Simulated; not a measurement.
# N_i (6-fold void) in AlN (F-43m), charge −3

Aim: the structure, spin and electronic states of N_i (6-fold void) in AlN (F-43m) with charge −3. The model is a cell of 54 host atoms with 1 N put in.

Program: an electronic-structure code. Level of theory: plane-wave PAW DFT, r2SCAN; relaxation and single points of a defect supercell at fixed charge in a uniform background. Results are calculated unless marked as measured.

**1. The starting structure**

The cell holds 55 atoms: 27 Al and 28 N. Cell: a = 9.269 Å, b = 9.269 Å, c = 9.269 Å, α = 60.0°, β = 60.0°, γ = 60.0°. It derives from AlN (space group F-43m). Nearest the centre at fractional (0.875, 0.208, 0.208): N55 at 0.00 Å, N2 at 1.81 Å, Al3 at 1.81 Å, Al7 at 1.81 Å, N44 at 1.81 Å, N40 at 1.81 Å, Al45 at 1.81 Å, N38 at 2.84 Å. The cell carries charge −3.

Coordinates:

```xyz
55
Lattice="0.0000 6.5542 6.5542 6.5542 0.0000 6.5542 6.5542 6.5542 0.0000" Properties=species:S:1:pos:R:3 pbc="T T T"
Al    0.0000    0.0000    0.0000
N     1.0924    1.0924    1.0924
Al    2.1847    2.1847    0.0000
N     3.2771    3.2771    1.0924
Al    4.3695    4.3695    0.0000
N     5.4618    5.4618    1.0924
Al    2.1847    0.0000    2.1847
N     3.2771    1.0924    3.2771
Al    4.3695    2.1847    2.1847
N     5.4618    3.2771    3.2771
Al    6.5542    4.3695    2.1847
N     7.6466    5.4618    3.2771
Al    4.3695    0.0000    4.3695
N     5.4618    1.0924    5.4618
Al    6.5542    2.1847    4.3695
N     7.6466    3.2771    5.4618
Al    8.7389    4.3695    4.3695
N     9.8313    5.4618    5.4618
Al    0.0000    2.1847    2.1847
N     1.0924    3.2771    3.2771
Al    2.1847    4.3695    2.1847
N     3.2771    5.4618    3.2771
Al    4.3695    6.5542    2.1847
N     5.4618    7.6466    3.2771
Al    2.1847    2.1847    4.3695
N     3.2771    3.2771    5.4618
Al    4.3695    4.3695    4.3695
N     5.4618    5.4618    5.4618
Al    6.5542    6.5542    4.3695
N     7.6466    7.6466    5.4618
Al    4.3695    2.1847    6.5542
N     5.4618    3.2771    7.6466
Al    6.5542    4.3695    6.5542
N     7.6466    5.4618    7.6466
Al    8.7389    6.5542    6.5542
N     9.8313    7.6466    7.6466
Al    0.0000    4.3695    4.3695
N     1.0924    5.4618    5.4618
Al    2.1847    6.5542    4.3695
N     3.2771    7.6466    5.4618
Al    4.3695    8.7389    4.3695
N     5.4618    9.8313    5.4618
Al    2.1847    4.3695    6.5542
N     3.2771    5.4618    7.6466
Al    4.3695    6.5542    6.5542
N     5.4618    7.6466    7.6466
Al    6.5542    8.7389    6.5542
N     7.6466    9.8313    7.6466
Al    4.3695    4.3695    8.7389
N     5.4618    5.4618    9.8313
Al    6.5542    6.5542    8.7389
N     7.6466    7.6466    9.8313
Al    8.7389    8.7389    8.7389
N     9.8313    9.8313    9.8313
N     2.7309    7.1004    7.1004
```

Screening for the image-charge correction: ε∞ = 4.64, ε0 = 8.51, computed on the host (DFPT, PBEsol, on the r2SCAN cell), and a cell off the functional's own equilibrium shifts the ionic part.

The cell's shortest repeat is 9.3 Å.

**2. Relaxing the atoms, r2SCAN**

Each atom starts 0.05 Å or so off its site in a random direction: a symmetric start keeps its symmetry, and would miss off-centre moves and Jahn–Teller distortions. Forces are taken at one point at (¼, ¼, ¼). The cell holds 3 electrons more than the neutral one, with a uniform background that keeps it neutral on the whole.

qm3.relax/input.yaml reads:

```yaml
crystal:
  lattice:
    - [0.0, 6.55418986, 6.55418986]
    - [6.55418986, 0.0, 6.55418986]
    - [6.55418986, 6.55418986, 0.0]
  atoms:
    - { symbol: Al, position: [0.0, 0.0, 0.0] }
    - { symbol: "N", position: [0.08333333, 0.08333333, 0.08333333] }
    - { symbol: Al, position: [0.0, 0.0, 0.33333333] }
    - { symbol: "N", position: [0.08333333, 0.08333333, 0.41666667] }
    - { symbol: Al, position: [0.0, 0.0, 0.66666667] }
    - { symbol: "N", position: [0.08333333, 0.08333333, 0.75] }
    - { symbol: Al, position: [0.0, 0.33333333, 0.0] }
    - { symbol: "N", position: [0.08333333, 0.41666667, 0.08333333] }
    - { symbol: Al, position: [0.0, 0.33333333, 0.33333333] }
    - { symbol: "N", position: [0.08333333, 0.41666667, 0.41666667] }
    - { symbol: Al, position: [0.0, 0.33333333, 0.66666667] }
    - { symbol: "N", position: [0.08333333, 0.41666667, 0.75] }
    - { symbol: Al, position: [0.0, 0.66666667, 0.0] }
    - { symbol: "N", position: [0.08333333, 0.75, 0.08333333] }
    - { symbol: Al, position: [0.0, 0.66666667, 0.33333333] }
    - { symbol: "N", position: [0.08333333, 0.75, 0.41666667] }
    - { symbol: Al, position: [0.0, 0.66666667, 0.66666667] }
    - { symbol: "N", position: [0.08333333, 0.75, 0.75] }
    - { symbol: Al, position: [0.33333333, 0.0, 0.0] }
    - { symbol: "N", position: [0.41666667, 0.08333333, 0.08333333] }
    - { symbol: Al, position: [0.33333333, 0.0, 0.33333333] }
    - { symbol: "N", position: [0.41666667, 0.08333333, 0.41666667] }
    - { symbol: Al, position: [0.33333333, 0.0, 0.66666667] }
    - { symbol: "N", position: [0.41666667, 0.08333333, 0.75] }
    - { symbol: Al, position: [0.33333333, 0.33333333, 0.0] }
    - { symbol: "N", position: [0.41666667, 0.41666667, 0.08333333] }
    - { symbol: Al, position: [0.33333333, 0.33333333, 0.33333333] }
    - { symbol: "N", position: [0.41666667, 0.41666667, 0.41666667] }
    - { symbol: Al, position: [0.33333333, 0.33333333, 0.66666667] }
    - { symbol: "N", position: [0.41666667, 0.41666667, 0.75] }
    - { symbol: Al, position: [0.33333333, 0.66666667, 0.0] }
    - { symbol: "N", position: [0.41666667, 0.75, 0.08333333] }
    - { symbol: Al, position: [0.33333333, 0.66666667, 0.33333333] }
    - { symbol: "N", position: [0.41666667, 0.75, 0.41666667] }
    - { symbol: Al, position: [0.33333333, 0.66666667, 0.66666667] }
    - { symbol: "N", position: [0.41666667, 0.75, 0.75] }
    - { symbol: Al, position: [0.66666667, 0.0, 0.0] }
    - { symbol: "N", position: [0.75, 0.08333333, 0.08333333] }
    - { symbol: Al, position: [0.66666667, 0.0, 0.33333333] }
    - { symbol: "N", position: [0.75, 0.08333333, 0.41666667] }
    - { symbol: Al, position: [0.66666667, 0.0, 0.66666667] }
    - { symbol: "N", position: [0.75, 0.08333333, 0.75] }
    - { symbol: Al, position: [0.66666667, 0.33333333, 0.0] }
    - { symbol: "N", position: [0.75, 0.41666667, 0.08333333] }
    - { symbol: Al, position: [0.66666667, 0.33333333, 0.33333333] }
    - { symbol: "N", position: [0.75, 0.41666667, 0.41666667] }
    - { symbol: Al, position: [0.66666667, 0.33333333, 0.66666667] }
    - { symbol: "N", position: [0.75, 0.41666667, 0.75] }
    - { symbol: Al, position: [0.66666667, 0.66666667, 0.0] }
    - { symbol: "N", position: [0.75, 0.75, 0.08333333] }
    - { symbol: Al, position: [0.66666667, 0.66666667, 0.33333333] }
    - { symbol: "N", position: [0.75, 0.75, 0.41666667] }
    - { symbol: Al, position: [0.66666667, 0.66666667, 0.66666667] }
    - { symbol: "N", position: [0.75, 0.75, 0.75] }
    - { symbol: "N", position: [0.875, 0.208333, 0.208333] }
  host:
    repeats: [3, 3, 3]
    atoms:
      - { symbol: Al, position: [0.0, 0.0, 0.0] }
      - { symbol: "N", position: [0.25, 0.25, 0.25] }
total_charge: -3
basis:
  ecutwfc: 500
  xc_grid: 2
hamiltonian:
  xc: r2scan
  pseudopotentials: { kind: paw, paw: { folder: soft_1 } }
kpoints:
  mp_grid: { grid: [1, 1, 1], shift: [0.25, 0.25, 0.25] }
scf:
  occupations: { method: fixed }
  max_iter: 100
output:
  forces: true
  charged_corrections:
    epsilon: 4.64
    static_epsilon: 8.51
    defect_position: [0.875, 0.208333, 0.208333]
relax:
  f_tol: 0.02
  max_steps: 80
  random_displacement: { amplitude: 0.05, seed: 8675 }
checkpoint:
  write: "../qm3.relax.run"
  compress: false
  write_wavefunctions: true
  write_every: 100000
```

The run is started by

```
$ dft run input.yaml --threads 4 --pin off --max-ram 7536MiB --backend cpu --events-out ev --progress --plain --runs-dir out
```

Numbers of over 12 decimals in the logs are rounded to 6 here.

Output:

```text
[... repeated set-up lines and file paths are left out, and long positions are rounded to six places ...]
Engine: dft, x86_64-unknown-linux-gnu
Pseudopotentials: kind: paw
Pseudopotential: Al, paw, valence charge 3, recommended cutoff 500 eV (meta_gga), soft_1/Al.paw
Pseudopotential: N, paw, valence charge 5, recommended cutoff 500 eV (meta_gga), soft_1/N.paw
Functional definition: r2SCAN
  parameter k0 = 0.174
  parameter k1 = 0.065
  parameter a1 = 4.9479
  exchange = r2scan_x(k0 = k0, k1 = k1, a1 = a1)
  correlation = r2scan_c
Crystal: 55 atoms, lattice volume = 563.102 Å³
Basis set: ecut = 500 eV, 14331 PW (Γ), exchange–correlation on 144×144×144 points (8 copies of the dense FFT grid, shifted against one another)
Bands: 167, of which v1, the nominal top of the filled ones, is band 112 counted from 1 (111 counted from 0)
Symmetry: 1 space group operations
k-points: 1
Non-local potential: Al, projectors of the file, l = 0: 2, l = 1: 2, l = 2: 1
Non-local potential: N, projectors of the file, l = 0: 2, l = 1: 2, l = 2: 1
PAW form: soft (Blöchl's): semilocal exchange-correlation on the pseudo side does not see the compensation charge
PAW frozen core: Al, regenerated for the run's functional (the file was generated under x = pbe(κ = 0.804, μ = 0.219515), c = pbe(β = 0.066725))
PAW frozen core: N, regenerated for the run's functional (the file was generated under x = pbe(κ = 0.804, μ = 0.219515), c = pbe(β = 0.066725))
PAW one-centre angular grid: Al, 302 points (default); XC on 160 Gauss nodes
PAW one-centre angular grid: N, 302 points (default); XC on 160 Gauss nodes
Initial density: superposition of atomic densities (chi_scale 0.1, normalization cell, long waves kept (reshape's long-wave potential 0.18 eV rms))
Initial wavefunctions: pseudopotential atomic-orbital guess
Functional: x = r2scan, c = r2scan; τ floored in thin density (d = 2e-4 eV/Å³)
SCF iter   1: F=—  HF=-25426.262059 eV  |F-HF|=—  |Δ(HF+E_count)|=         —  Δρ=1.25e-1  dr2=1.14e2  dr2_τ=1.45e1  ethr=3.10e-3  ⟨swp⟩=5.0  Hψ=540  notcnv=0  defer=51
preconditioner: auto → Resta (q_TF=auto, 2.340 Å⁻¹)  ε∞=3.4  [insulator: Δε(μ)=0.659 eV  Ē_g=15.158 eV  n_scr=112 (ndim 8)  ℏωp=23.4 eV  f_vac=0.000  ε∞_Penn≈3.4]
SCF iter   2: F=—  HF=-25405.791102 eV  |F-HF|=—  |Δ(HF+E_count)|=    2.05e1  Δρ=6.16e-2  dr2=3.34e1  dr2_τ=4.24e0  ethr=3.10e-3  ⟨swp⟩=3.0  Hψ=306  notcnv=0  defer=51
SCF iter   3: F=—  HF=-25408.472793 eV  |F-HF|=—  |Δ(HF+E_count)|=    2.68e0  Δρ=5.41e-2  dr2=2.74e1  dr2_τ=2.45e0  ethr=3.10e-3  ⟨swp⟩=3.0  Hψ=297  notcnv=0  defer=51
SCF iter   4: F=—  HF=-25405.434859 eV  |F-HF|=—  |Δ(HF+E_count)|=    3.04e0  Δρ=2.21e-2  dr2=2.04e0  dr2_τ=9.50e-2  ethr=3.10e-3  ⟨swp⟩=2.0  Hψ=291  notcnv=0  defer=51
SCF iter   5: F=—  HF=-25405.788946 eV  |F-HF|=—  |Δ(HF+E_count)|=   3.54e-1  Δρ=1.60e-2  dr2=3.41e0  dr2_τ=1.28e-1  ethr=9.11e-4  ⟨swp⟩=2.0  Hψ=264  notcnv=0  defer=51
SCF iter   6: F=—  HF=-25405.508575 eV  |F-HF|=—  |Δ(HF+E_count)|=   2.80e-1  Δρ=2.35e-3  dr2=7.58e-2  dr2_τ=2.29e-3  ethr=9.11e-4  ⟨swp⟩=2.0  Hψ=181  notcnv=0  defer=53
SCF iter   7: F=—  HF=-25405.504615 eV  |F-HF|=—  |Δ(HF+E_count)|=   3.96e-3  Δρ=8.37e-4  dr2=2.84e-3  dr2_τ=1.77e-4  ethr=3.38e-5  ⟨swp⟩=2.0  Hψ=121  notcnv=0  defer=53
SCF iter   8: F=—  HF=-25405.505135 eV  |F-HF|=—  |Δ(HF+E_count)|=   5.19e-4  Δρ=3.59e-4  dr2=1.21e-3  dr2_τ=9.19e-5  ethr=1.27e-6  ⟨swp⟩=2.0  Hψ=281  notcnv=0  defer=53
SCF iter   9: F=—  HF=-25405.505028 eV  |F-HF|=—  |Δ(HF+E_count)|=   1.07e-4  Δρ=8.65e-5  dr2=5.58e-5  dr2_τ=5.72e-6  ethr=5.41e-7  ⟨swp⟩=2.0  Hψ=204  notcnv=0  defer=53
SCF iter  10: F=—  HF=-25405.505035 eV  |F-HF|=—  |Δ(HF+E_count)|=   6.76e-6  Δρ=5.02e-5  dr2=3.22e-5  dr2_τ=1.46e-6  ethr=4.46e-9  ⟨swp⟩=4.0  Hψ=480  notcnv=0
SCF iter  11: F=-25405.505035 eV  HF=-25405.505035 eV  |F-HF|=2.04e-7  |Δ(HF+E_count)|=   5.37e-7  Δρ=9.47e-6  dr2=3.76e-7  dr2_τ=3.31e-8  ethr=4.46e-9  ⟨swp⟩=2.0  Hψ=409  notcnv=0
SCF 1 converged in 11 iterations: F = -25405.505035 eV  dr2 = 3.76e-7
  greatest PAW one-centre occupation: 0.870 electrons in one spin orbital (limit 2), on the N atom at site 54 (counted from 0), in its partial waves of l = 0
relax step   1: F+E_penalty+E_count = -25405.50503475 eV  Δ(F+E_penalty+E_count) = +0.000e0 eV  max|allowed force component| = 6.910e0 eV/Å  Δτ_max = 0.0000 Å  (11 SCF iters, dr2 threshold 1.00e-5 eV, accepted)
[... the SCF cycles and remarks between the steps are left out from here to the last step ...]
relax step   2: F+E_penalty+E_count = -25409.52922216 eV  Δ(F+E_penalty+E_count) = -4.024e0 eV  max|allowed force component| = 5.557e0 eV/Å  Δτ_max = 0.1492 Å  (7 SCF iters, dr2 threshold 1.00e-4 eV, accepted)
relax step   3: F+E_penalty+E_count = -25412.88901636 eV  Δ(F+E_penalty+E_count) = -3.360e0 eV  max|allowed force component| = 3.264e0 eV/Å  Δτ_max = 0.1949 Å  (7 SCF iters, dr2 threshold 1.00e-4 eV, accepted)
relax step   4: F+E_penalty+E_count = -25414.13524892 eV  Δ(F+E_penalty+E_count) = -1.246e0 eV  max|allowed force component| = 3.118e0 eV/Å  Δτ_max = 0.2000 Å  (6 SCF iters, dr2 threshold 1.00e-4 eV, accepted)
relax step   5: F+E_penalty+E_count = -25414.99204895 eV  Δ(F+E_penalty+E_count) = -8.568e-1 eV  max|allowed force component| = 9.503e-1 eV/Å  Δτ_max = 0.1949 Å  (6 SCF iters, dr2 threshold 1.00e-4 eV, accepted)
relax step   6: F+E_penalty+E_count = -25415.52919618 eV  Δ(F+E_penalty+E_count) = -5.371e-1 eV  max|allowed force component| = 3.907e-1 eV/Å  Δτ_max = 0.2000 Å  (6 SCF iters, dr2 threshold 8.39e-5 eV, accepted)
relax step   7: F+E_penalty+E_count = -25415.61197426 eV  Δ(F+E_penalty+E_count) = -8.278e-2 eV  max|allowed force component| = 4.218e-2 eV/Å  Δτ_max = 0.1012 Å  (6 SCF iters, dr2 threshold 1.42e-5 eV, accepted)
relax step   8: F+E_penalty+E_count = -25415.61100190 eV  Δ(F+E_penalty+E_count) = +9.724e-4 eV  max|allowed force component| = 5.344e-2 eV/Å  Δτ_max = 0.0076 Å  (6 SCF iters, rejected (line search))
relax step   9: F+E_penalty+E_count = -25415.61259697 eV  Δ(F+E_penalty+E_count) = -6.227e-4 eV  max|allowed force component| = 2.630e-2 eV/Å  Δτ_max = 0.0038 Å  (6 SCF iters, accepted)
relax step  10: F+E_penalty+E_count = -25415.61237753 eV  Δ(F+E_penalty+E_count) = +2.194e-4 eV  max|allowed force component| = 2.617e-2 eV/Å  Δτ_max = 0.0024 Å  (5 SCF iters, rejected (line search))
SCF iter   1: F=—  HF=-25415.613066 eV  |F-HF|=—  |Δ(HF+E_count)|=         —  Δρ=1.57e-4  dr2=1.50e-4  dr2_τ=5.17e-4  ethr=7.99e-7  ⟨swp⟩=4.0  Hψ=332  notcnv=0  defer=52
SCF iter   2: F=—  HF=-25415.613031 eV  |F-HF|=—  |Δ(HF+E_count)|=   3.54e-5  Δρ=8.72e-5  dr2=4.70e-5  dr2_τ=6.12e-7  ethr=6.70e-8  ⟨swp⟩=2.0  Hψ=273  notcnv=0  defer=51
SCF iter   3: F=—  HF=-25415.612780 eV  |F-HF|=—  |Δ(HF+E_count)|=   2.50e-4  Δρ=1.90e-5  dr2=1.39e-6  dr2_τ=2.75e-7  ethr=2.10e-8  ⟨swp⟩=2.0  Hψ=227  notcnv=0  defer=51
SCF iter   4: F=—  HF=-25415.612780 eV  |F-HF|=—  |Δ(HF+E_count)|=   1.52e-7  Δρ=7.31e-6  dr2=2.01e-7  dr2_τ=2.42e-8  ethr=6.18e-10  ⟨swp⟩=2.0  Hψ=206  notcnv=0  defer=51
SCF iter   5: F=-25415.612781 eV  HF=-25415.612781 eV  |F-HF|=2.83e-9  |Δ(HF+E_count)|=   8.34e-8  Δρ=2.33e-6  dr2=2.53e-8  dr2_τ=1.83e-9  ethr=4.46e-11  ⟨swp⟩=4.0  Hψ=396  notcnv=0
SCF 11 converged in 5 iterations: F = -25415.612781 eV  dr2 = 2.53e-8
relax step  11: F+E_penalty+E_count = -25415.61278054 eV  Δ(F+E_penalty+E_count) = -1.836e-4 eV  max|allowed force component| = 3.751e-3 eV/Å  Δτ_max = 0.0011 Å  (5 SCF iters, accepted)
NSCF: frozen V_eff on 1 k-points
the band table was solved once a step of the walk had ended and its energy, with any forces and stress, was formed, with the checks that follow a solve (941 applications of the Hamiltonian). They found nothing against the state; [...]
iter 1 solved again at ethr=1.13e-11 eV; its pass at ethr=3.10e-3 eV (dr2=2.53e-8 eV) is discarded
SCF iter   1: F=—  HF=-25415.612781 eV  |F-HF|=—  |Δ(HF+E_count)|=         —  Δρ=2.33e-6  dr2=2.53e-8  dr2_τ=1.83e-9  ethr=1.13e-11  ⟨swp⟩=1.0  Hψ=467  notcnv=0
SCF iter   2: F=-25415.612781 eV  HF=-25415.612781 eV  |F-HF|=1.00e-9  |Δ(HF+E_count)|=  7.24e-10  Δρ=1.35e-6  dr2=8.48e-9  dr2_τ=2.77e-10  ethr=1.13e-11  ⟨swp⟩=2.0  Hψ=283  notcnv=0
SCF 12 converged in 2 iterations: F = -25415.612781 eV  dr2 = 8.48e-9
NSCF: frozen V_eff on 1 k-points
the band table was solved once a step of the walk had ended and its energy, with any forces and stress, was formed, with the checks that follow a solve (639 applications of the Hamiltonian). They found nothing against the state; [...]
SCF converged after 2 iterations
Free energy (F): -25415.612781 eV
Harris-Foulkes:  -25415.612781 eV  (|F-HF|=1.00e-9)
Internal energy: -25415.612781 eV  (E = F + TS)
E sigma→0 (E₀):  -25415.612781 eV
Fermi energy:    9.182070 eV
--- Per-component energies (eV) ---
  E_band       = 379.125704
  E_kinetic    = 4471.967728
  E_local      = -5930.289174  (includes V_loc(G=0)·N_el)
  E_nonlocal   = 1223.006109
  E_hartree    = 2224.855283
  E_xc         = -2695.867383
  E_vxc        = -3317.725361  (∫ρ·V_xc dr)
  E_paw        = -16472.703280  (= ΣΔE_a)
  E_vpaw       = -694.622092  (= ΣTr[D̂ρ^β])
  E_aug_tail   = -0.000086  (compensation charges beyond the density's cutoff)
  E_vtau       = 177.078030  (kinetic-family band-sum trace: ∫τ·v_τ [+ j·A + Jᵃ·Aᵃ] dr)
  E_ewald      = -8234.131244
  E_core_change = -2.450733  (= ΣΔE_core)
  E_smearing   = -0.000000  (= −TS)
  E_closure    = -0.000000  (closes the sum)
  E_deformation_potential = -52.177704  (in the stress; not in F)
  Σ components = -25415.612781   (vs F -25415.612781, Δ=0.00e0)
--- Forces (eV/Å), atoms counted from 1 ---
  atom   1  Al     0.00118740    -0.00020159     0.00031993
  atom   2  N     -0.00022652     0.00085378     0.00001785
  atom   3  Al     0.00054358    -0.00084922    -0.00072853
  [... 3 atoms left out ...]
  atom   7  Al    -0.00123918    -0.00163422     0.00100460
  [... 30 atoms left out ...]
  atom  38  N     -0.00157304    -0.00213851    -0.00165756
  atom  39  Al    -0.00039181    -0.00110461     0.00060884
  atom  40  N      0.00226914     0.00162732     0.00280027
  [... 3 atoms left out ...]
  atom  44  N      0.00135541    -0.00140683    -0.00012935
  atom  45  Al    -0.00037032     0.00001248    -0.00140036
  [... 9 atoms left out ...]
  atom  55  N      0.00329582     0.00316025     0.00099265
  max |Σ_I F_I| component: 3.23e-2 eV/Å
--- Charged-cell corrections in eV (Makov–Payne, q = -3.000 e, ε = 8.510) ---
  F (periodic)     = -25415.612781  (uncorrected; the corrections below are reported, never added to it)
  E_corr1          = +2.663250  (monopole, q²α_M/2εL)
  F Makov-Payne    = -25412.949530  (F + E_corr1; no measured alignment; for a localised charge, not one spread in a band: unchecked)
  no potential alignment in this run, which stands beside a crystal: run the host's input off dft write-host-input, and read the two finished runs by dft place-levels (neither reads a slab, a wire or a sheet, whose cell leaves a vacuum)
--- Band table (eV) ---
  k-point 0: bands = ["-8.9757", "-8.2189", "-7.8231", "-7.8200", [... 159 left out ...] "18.6472", "18.8556", "18.8557", "19.1226"]
--- Relaxed structure (11 steps of the walk, 9 accepted, 0 SCFs on fresh bases) ---
  F+E_penalty+E_count = -25415.61278054 eV   max|allowed force component| = 3.751e-3 eV/Å
  atoms:
    - { symbol: Al, position: [0.002207, -0.003491, -0.002847] }
    - { symbol: N, position: [0.101311, 0.064397, 0.065034] }
    - { symbol: Al, position: [-0.006353, 0.016630, 0.326601] }
    [... 3 atoms left out ...]
    - { symbol: Al, position: [-0.006362, 0.325949, 0.017295] }
    [... 30 atoms left out ...]
    - { symbol: N, position: [0.749827, 0.082123, 0.082771] }
    - { symbol: Al, position: [0.664189, -0.003487, 0.335153] }
    - { symbol: N, position: [0.732063, 0.064377, 0.434270] }
    [... 3 atoms left out ...]
    - { symbol: N, position: [0.732090, 0.433608, 0.065037] }
    - { symbol: Al, position: [0.684315, 0.325963, 0.326600] }
    [... 9 atoms left out ...]
    - { symbol: N, position: [0.916212, 0.248523, 0.249188] }
```

Elapsed: 2.1 min, on 4 threads of Intel Xeon Platinum 8259CL at 2.50GHz (Skylake/Cascade Lake), shared host; peak memory 1.2 GiB.

Relaxation path:

| step | energy less that of the first step (eV) | largest force component (eV/Å) |
| --- | --- | --- |
| 1 | 0.0000 | 6.9100 |
| 2 | -4.0242 | 5.5573 |
| 3 | -7.3840 | 3.2642 |
| 4 | -8.6302 | 3.1177 |
| 5 | -9.4870 | 0.9503 |
| 6 | -10.0242 | 0.3907 |
| 7 | -10.1069 | 0.0422 |
| 8 | -10.1060 | 0.0534 |
| 9 | -10.1076 | 0.0263 |
| 10 | -10.1073 | 0.0262 |
| 11 | -10.1077 | 0.0038 |

Relaxation steps 8, 10 were tried and not accepted.

The atoms that moved most (Å, from the sites as typed, ahead of the random displacement, the mean shift of all atoms taken out):

```
atom      dx      dy      dz  length
 N55   0.534   0.534   0.534   0.925
 N40  -0.006  -0.006  -0.241   0.241
  N2  -0.241  -0.006  -0.006   0.241
 N44  -0.006  -0.241  -0.006   0.241
  N4  -0.011   0.223  -0.011   0.223
 N46   0.222  -0.011  -0.011   0.223
  N8  -0.011  -0.011   0.222   0.223
 Al9  -0.092  -0.092  -0.092   0.160
```

The largest force component ends at 0.0038 eV/Å, within the tolerance of 0.02 eV/Å. The energy fell by 10.11 eV, counted from the randomly displaced start.

Neighbours of N55 at the end:

| atom | distance (Å) |
| --- | --- |
| Al9 | 1.753 |
| Al7 | 1.755 |
| Al3 | 1.755 |
| Al45 | 1.755 |
| N44 | 2.414 |
| N2 | 2.414 |
| N40 | 2.414 |
| N46 | 2.419 |
| N8 | 2.419 |
| N4 | 2.419 |

[end of part 1 of 2]

[Logs are printed without paths, hosts, clocks, repeated set-up lines and the standing remarks that a program may print on its own settings, such as how far it seeks lower states.]

[Hosts, paths, dates, database ids (printed as entryN), source tags and the programs' standing remarks are cut or masked in the printed files.]

[A defect's name tells the site on which it was built; relaxed atoms can leave that site.]

[For some hosts the program warned that the k-mesh of the response run may be too coarse for force constants and the static dielectric constant; such warnings are not shown here.]
